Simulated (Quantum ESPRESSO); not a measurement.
# Bands by layer and vacuum level of monolayer InSe, strain +2 %, part 2 of 3

Wanted: the bands by layer, the work function or ionisation potential, and valence spectra of monolayer InSe, strain +2 %. Spin–orbit coupling is left out of the bands unless a step names it.

Quantum ESPRESSO 7.5; DFT, PBEsol, plane waves, ultrasoft GBRV pseudopotentials, scalar-relativistic.

So far, gap on the k-mesh (eV): step 2 (relaxation) 1.24.

### Step 3. Self-consistent run

The self-consistent run comes first.

scf.in

```
&control
  calculation = 'scf'
  prefix = 'pes'
  outdir = './tmp'
  pseudo_dir = './pp'
  tprnfor = .true.
/
&system
  ibrav = 0
  nat = 4
  ntyp = 2
  ecutwfc = 40.0
  ecutrho = 200.0
  occupations = 'smearing'
  nbnd = 27
  smearing = 'fd'
  degauss = 0.00147
/
&electrons
  conv_thr = 2.4e-08
  mixing_beta = 0.3
  electron_maxstep = 120
  mixing_mode = 'local-TF'
/
ATOMIC_SPECIES
Se 78.9710 se_pbesol_v1.uspp.F.UPF
In 114.8180 in_pbesol_v1.4.uspp.F.UPF
CELL_PARAMETERS angstrom
 4.080000200 0.000000000 0.000000000
 -2.040000100 3.533382170 0.000000000
 0.000000000 0.000000000 20.357711790
ATOMIC_POSITIONS crystal
Se 0.333333330 0.666666670 0.628093070
In 0.666666670 0.333333330 0.567867860
In 0.666666670 0.333333330 0.432164450
Se 0.333333330 0.666666670 0.372040450
K_POINTS automatic
6 6 1 0 0 0
```

On the command line:

```sh
$ OMP_NUM_THREADS=1 mpirun -n 4 pw.x -nk 4 -in scf.in > scf.out
```

Output:

```text
[banner, memory and clock lines left out]
Program PWSCF v.7.5 starts

          URL

     Message from routine setup:
     using ibrav=0 with symmetry is DISCOURAGED, use correct ibrav instead

     G-vector sticks info

     bravais-lattice index     =            0
     lattice parameter (alat)  =       7.7101  a.u.
     unit-cell volume          =    1980.5069 (a.u.)^3
     number of atoms/cell      =            4
     number of atomic types    =            2
     number of electrons       =        38.00
     number of Kohn-Sham states=           27
     kinetic-energy cutoff     =      40.0000  Ry
     charge density cutoff     =     200.0000  Ry
     scf convergence threshold =      2.4E-08
     mixing beta               =       0.3000
     number of iterations used =            8  local-TF  mixing
     Exchange-correlation= SLA  PW   PSX  PSC
                           (   1   4  10   8   0   0   0)

     celldm(1)=   7.710083  celldm(2)=   0.000000  celldm(3)=   0.000000
     celldm(4)=   0.000000  celldm(5)=   0.000000  celldm(6)=   0.000000

     crystal axes: (cart. coord. in units of alat)
               a(1) = (   1.000000   0.000000   0.000000 )
               a(2) = (  -0.500000   0.866025   0.000000 )
               a(3) = (   0.000000   0.000000   4.989635 )

     reciprocal axes: (cart. coord. in units 2 pi/alat)
               b(1) = (  1.000000  0.577351 -0.000000 )
               b(2) = (  0.000000  1.154701  0.000000 )
               b(3) = (  0.000000 -0.000000  0.200415 )

     PseudoPot. # 1 for Se read from file:
     ./pp/se_pbesol_v1.uspp.F.UPF
     Pseudo is Ultrasoft + core correction, Zval =  6.0
     Generated by new atomic code, or converted to UPF format
     Using radial grid of  877 points,  6 beta functions with:
                l(1) =   0
                l(2) =   0
                l(3) =   1
                l(4) =   1
                l(5) =   2
                l(6) =   2
     Q(r) pseudized with  8 coefficients,  rinner =    1.300   1.300   1.300
                                                       1.300   1.300

     PseudoPot. # 2 for In read from file:
     ./pp/in_pbesol_v1.4.uspp.F.UPF
     Pseudo is Ultrasoft + core correction, Zval = 13.0
     Generated by new atomic code, or converted to UPF format
     Using radial grid of  889 points,  6 beta functions with:
                l(1) =   0
                l(2) =   0
                l(3) =   1
                l(4) =   1
                l(5) =   2
                l(6) =   2
     Q(r) pseudized with  6 coefficients,  rinner =    1.400   1.400   1.400
                                                       1.400   1.400

     atomic species   valence    mass     pseudopotential
     Se                6.00    78.97100     Se( 1.00)
     In               13.00   114.81800     In( 1.00)

      6 Sym. Ops. (no inversion) found

   Cartesian axes

     site n.     atom                  positions (alat units)
         1        Se     tau(   1) = (  -0.0000000   0.5773500   3.1339552  )
         2        In     tau(   2) = (   0.5000000   0.2886750   2.8334533  )
         3        In     tau(   3) = (   0.5000000   0.2886750   2.1563429  )
         4        Se     tau(   4) = (  -0.0000000   0.5773500   1.8563461  )

     number of k points=     7  Fermi-Dirac smearing, width (Ry)=  0.0015
                       cart. coord. in units 2pi/alat
        k(    1) = (   0.0000000   0.0000000   0.0000000), wk =   0.0555556
        k(    2) = (   0.0000000   0.1924502   0.0000000), wk =   0.3333333
        k(    3) = (   0.0000000   0.3849004   0.0000000), wk =   0.3333333
        k(    4) = (   0.0000000  -0.5773505   0.0000000), wk =   0.1666667
        k(    5) = (   0.1666667   0.2886753   0.0000000), wk =   0.3333333
        k(    6) = (   0.1666667   0.4811254   0.0000000), wk =   0.6666667
        k(    7) = (   0.3333333   0.5773505   0.0000000), wk =   0.1111111

     Dense  grid:    94631 G-vectors     FFT dimensions: (  36,  36, 180)

     Smooth grid:    67643 G-vectors     FFT dimensions: (  32,  32, 160)

     Initial potential from superposition of free atoms

     starting charge      34.9999, renormalised to      38.0000

     negative rho (up, down):  3.528E-04 0.000E+00
     Starting wfcs are   26 randomized atomic wfcs +    1 random wfcs

     per-process dynamical memory:    71.7 Mb

     Self-consistent Calculation

     iteration #  1     ecut=    40.00 Ry     beta= 0.30
     Davidson diagonalization with overlap
     ethr =  1.00E-02,  avg # of iterations =  5.0

     negative rho (up, down):  2.853E-05 0.000E+00

     total energy              =    -353.74277199 Ry
     estimated scf accuracy    <       4.05777862 Ry

     iteration #  2     ecut=    40.00 Ry     beta= 0.30
     Davidson diagonalization with overlap
     ethr =  1.00E-02,  avg # of iterations =  1.0

     negative rho (up, down):  9.182E-06 0.000E+00

     total energy              =    -352.76064945 Ry
     estimated scf accuracy    <       1.99260743 Ry

     iteration #  3     ecut=    40.00 Ry     beta= 0.30
     Davidson diagonalization with overlap
     ethr =  5.24E-03,  avg # of iterations =  2.0

     negative rho (up, down):  1.455E-05 0.000E+00

     total energy              =    -353.10527986 Ry
     estimated scf accuracy    <       0.07384348 Ry

     iteration #  4     ecut=    40.00 Ry     beta= 0.30
     Davidson diagonalization with overlap
     ethr =  1.94E-04,  avg # of iterations =  9.4

     negative rho (up, down):  1.196E-05 0.000E+00

     total energy              =    -353.10830613 Ry
     estimated scf accuracy    <       0.02033718 Ry

     iteration #  5     ecut=    40.00 Ry     beta= 0.30
     Davidson diagonalization with overlap
     ethr =  5.35E-05,  avg # of iterations =  2.0

     negative rho (up, down):  2.677E-06 0.000E+00

     total energy              =    -353.11182839 Ry
     estimated scf accuracy    <       0.00109292 Ry

     iteration #  6     ecut=    40.00 Ry     beta= 0.30
     Davidson diagonalization with overlap
     ethr =  2.88E-06,  avg # of iterations =  8.4

     negative rho (up, down):  1.365E-06 0.000E+00

     total energy              =    -353.11173620 Ry
     estimated scf accuracy    <       0.00051845 Ry

     iteration #  7     ecut=    40.00 Ry     beta= 0.30
     Davidson diagonalization with overlap
     ethr =  1.36E-06,  avg # of iterations =  2.1

     negative rho (up, down):  1.962E-06 0.000E+00

     total energy              =    -353.11188681 Ry
     estimated scf accuracy    <       0.00009654 Ry

     iteration #  8     ecut=    40.00 Ry     beta= 0.30
     Davidson diagonalization with overlap
     ethr =  2.54E-07,  avg # of iterations =  2.6

     negative rho (up, down):  2.587E-05 0.000E+00

     total energy              =    -353.11190459 Ry
     estimated scf accuracy    <       0.00008835 Ry

     iteration #  9     ecut=    40.00 Ry     beta= 0.30
     Davidson diagonalization with overlap
     ethr =  2.32E-07,  avg # of iterations =  5.0

     negative rho (up, down):  1.088E-04 0.000E+00

     total energy              =    -353.11191601 Ry
     estimated scf accuracy    <       0.00004025 Ry

     iteration # 10     ecut=    40.00 Ry     beta= 0.30
     Davidson diagonalization with overlap
     ethr =  1.06E-07,  avg # of iterations =  5.3

     negative rho (up, down):  5.071E-04 0.000E+00

     total energy              =    -353.11192294 Ry
     estimated scf accuracy    <       0.00001700 Ry

     iteration # 11     ecut=    40.00 Ry     beta= 0.30
     Davidson diagonalization with overlap
     ethr =  4.47E-08,  avg # of iterations =  4.1

     negative rho (up, down):  4.482E-04 0.000E+00

     total energy              =    -353.11192686 Ry
     estimated scf accuracy    <       0.00000076 Ry

     iteration # 12     ecut=    40.00 Ry     beta= 0.30
     Davidson diagonalization with overlap
     ethr =  2.00E-09,  avg # of iterations =  3.7

     negative rho (up, down):  4.216E-04 0.000E+00

     total energy              =    -353.11192739 Ry
     estimated scf accuracy    <       0.00000037 Ry

     iteration # 13     ecut=    40.00 Ry     beta= 0.30
     Davidson diagonalization with overlap
     ethr =  9.81E-10,  avg # of iterations =  2.0

     negative rho (up, down):  4.031E-04 0.000E+00

     total energy              =    -353.11192744 Ry
     estimated scf accuracy    <       0.00000002 Ry

     iteration # 14     ecut=    40.00 Ry     beta= 0.30
     Davidson diagonalization with overlap
     ethr =  6.35E-11,  avg # of iterations =  2.7

     negative rho (up, down):  3.808E-04 0.000E+00

     End of self-consistent calculation

          k = 0.0000 0.0000 0.0000 (  8483 PWs)   bands (ev):

   -15.4623 -15.2489 -15.2489 -15.1518 -15.1518 -15.1481 -15.1481 -14.9622
   -14.9622 -14.9565 -13.9963 -13.8272  -6.7301  -4.3127  -2.0812  -2.0812
    -1.9916  -1.9916  -1.3901  -0.0679   1.1001   3.3589   3.3589   4.0764
     4.2704   4.6530   4.6530

          k = 0.0000 0.1925 0.0000 (  8459 PWs)   bands (ev):

   -15.4631 -15.3262 -15.2533 -15.2470 -15.1566 -15.1359 -15.1329 -15.0010
   -14.9641 -14.8767 -13.7388 -13.5918  -6.6429  -4.5660  -3.2315  -2.9231
    -2.3881  -2.2607  -1.3107   0.9354   1.7985   2.7488   3.6280   3.7724
     4.3821   4.6425   5.2150

          k = 0.0000 0.3849 0.0000 (  8458 PWs)   bands (ev):

   -15.5096 -15.3938 -15.3888 -15.2474 -15.1706 -15.1027 -15.0993 -15.0167
   -14.9677 -14.8183 -13.2038 -13.0948  -6.7836  -5.6778  -4.0924  -3.0759
    -2.9002  -2.7183  -1.7238   0.9788   1.1151   3.1396   3.3074   3.8135
     5.1492   5.2759   5.9561

          k = 0.0000-0.5774 0.0000 (  8442 PWs)   bands (ev):

   -15.5512 -15.4411 -15.3970 -15.2489 -15.1772 -15.0852 -15.0821 -15.0228
   -14.9690 -14.7970 -12.9016 -12.8161  -7.1156  -6.3012  -3.9242  -3.1221
    -2.9188  -2.9142  -2.3140   0.8121   0.8543   2.8169   3.0939   3.7926
     5.7397   6.1405   6.3588

          k = 0.1667 0.2887 0.0000 (  8440 PWs)   bands (ev):

   -15.4876 -15.3870 -15.3566 -15.2508 -15.1617 -15.1170 -15.1125 -15.0096
   -14.9692 -14.8307 -13.3441 -13.2253  -6.6601  -5.2879  -3.8503  -3.1787
    -3.0584  -2.9321  -1.4885   1.5779   1.8518   2.7316   3.6520   3.7740
     4.3691   5.0557   5.3944

          k = 0.1667 0.4811 0.0000 (  8474 PWs)   bands (ev):

   -15.5407 -15.4345 -15.3982 -15.2584 -15.1652 -15.0990 -15.0932 -15.0121
   -14.9757 -14.7997 -12.9056 -12.8199  -6.9687  -6.0901  -4.0832  -3.6217
    -3.5149  -2.7981  -2.1224   1.3627   1.5157   2.8751   3.5102   3.7602
     5.1345   6.0634   6.0769

          k = 0.3333 0.5774 0.0000 (  8490 PWs)   bands (ev):

   -15.5508 -15.4519 -15.3985 -15.2686 -15.1529 -15.1087 -15.0944 -14.9945
   -14.9930 -14.7935 -12.7469 -12.6746  -6.9870  -6.1471  -4.6168  -4.2730
    -3.1712  -2.6664  -2.4951   1.2245   1.7886   2.7063   3.7992   4.7711
     5.8480   6.0890   6.5684

     the Fermi energy is    -0.6208 ev

!    total energy              =    -353.11192747 Ry
     estimated scf accuracy    <       0.00000001 Ry
     smearing contrib. (-TS)   =      -0.00000000 Ry
     internal energy E=F+TS    =    -353.11192747 Ry

     The total energy is F=E-TS. E is the sum of the following terms:
     one-electron contribution =   -1133.26082975 Ry
     hartree contribution      =     581.46915061 Ry
     xc contribution           =    -133.54642680 Ry
     ewald contribution        =     332.22617847 Ry

     convergence has been achieved in  14 iterations

     negative rho (up, down):  3.808E-04 0.000E+00

     Forces acting on atoms (cartesian axes, Ry/au):

     atom    1 type  1   force =     0.00000000   -0.00000000    0.00244845
     atom    2 type  2   force =     0.00000000    0.00000000    0.00045303
     atom    3 type  2   force =     0.00000000    0.00000000    0.00003587
     atom    4 type  1   force =     0.00000000    0.00000000   -0.00293736

     Total force =     0.003851     Total SCF correction =     0.000142

     XML data file, charge density, pseudopotentials, collected wavefunctions

                                        0.00s GPU  (     137 calls)
```

Run time: 25 s. Hardware: 4 MPI ranks of Arm Neoverse V1, shared host.

Numbers from this step:

```
free energy  : -4804.3325 eV
Fermi energy : -0.6208 eV
```

### Step 4. Planar potential and vacuum level

pp.x writes the bare plus Hartree potential and average.x takes its planar mean, whose flat part in the vacuum is the vacuum level.

pp.in

```
&inputpp
  prefix = 'pes'
  outdir = './tmp'
  filplot = 'v.dat'
  plot_num = 11
/
```

average.in

```
1
v.dat
1.0
400
3
3.779
```

On the command line:

```sh
$ OMP_NUM_THREADS=1 pp.x -in pp.in > pp.out
$ OMP_NUM_THREADS=1 average.x < average.in > average.out
```

Output:

```text
[banner, memory and clock lines left out]
Program POST-PROC v.7.5 starts

          URL

     ./tmp/pes.save/

     IMPORTANT: XC functional enforced from input :
     Exchange-correlation= PBESOL
                           (   1   4  10   8   0   0   0)
     Any further DFT definition will be discarded
     Please, verify this is what you really want

     G-vector sticks info

     negative rho (up, down):  3.808E-04 0.000E+00

     Calling punch_plot, plot_num =  11
     Writing data to file  v.dat
     Message from routine chdens:
     namelist plot not found or invalid, exiting
```

Run time: 2.3 s. Hardware: 1 MPI rank.

This step gave:

| Item | Value |
| --- | --- |
| ionisation potential, upper face | 5.870 eV |
| upper vacuum level less the lowest empty level (Kohn–Sham affinity) | 4.627 eV |
| ionisation potential, lower face | 5.870 eV |

From the valence-band maximum. Table of planar mean, electrostatic potential by z:

z (Å), planar mean, electrostatic potential (eV) and a bar from the least value:
```
      0.0       5.87 ##############################
      0.5       5.87 ##############################
      1.0       5.87 ##############################
      1.5       5.87 ##############################
      2.0       5.87 ##############################
      2.5       5.87 ##############################
      3.0       5.87 ##############################
      3.5       5.87 ##############################
      4.0       5.87 ##############################
      4.5       5.86 ##############################
      5.0       5.85 ##############################
      5.5       5.79 ##############################
      6.0       5.51 #############################
      6.5       4.30 ###########################
      7.0      -0.91 #################
      7.5      -9.29 
      8.0      -8.50 ##
      8.5      -8.48 ##
      9.0      -7.91 ###
      9.5      -1.61 ###############
     10.0       2.89 ########################
     10.5       2.25 #######################
     11.0      -3.63 ###########
     11.5      -8.76 #
     12.0      -7.88 ###
     12.5      -9.25 
     13.0      -7.65 ###
     13.5       1.36 #####################
     14.0       4.83 ############################
     14.5       5.64 ##############################
     15.0       5.82 ##############################
     15.5       5.86 ##############################
     16.0       5.87 ##############################
     16.5       5.87 ##############################
     17.0       5.87 ##############################
     17.5       5.87 ##############################
     18.0       5.87 ##############################
     18.5       5.87 ##############################
     19.0       5.87 ##############################
     19.5       5.87 ##############################
     20.0       5.87 ##############################
```

[end of part 2 of 3]

[Logs are printed without paths, hosts, clocks, repeated set-up lines and the standing remarks that a program may print on its own settings, such as how far it seeks lower states.]

[Hosts, paths, dates, database ids (printed as entryN), source tags and the programs' standing remarks are cut or masked in the printed files.]

[Maps of the electrostatic potential energy from the unnamed code leave out the sawtooth potential of an applied field or a dipole correction, so their vacuum need not be flat; work functions include it.]
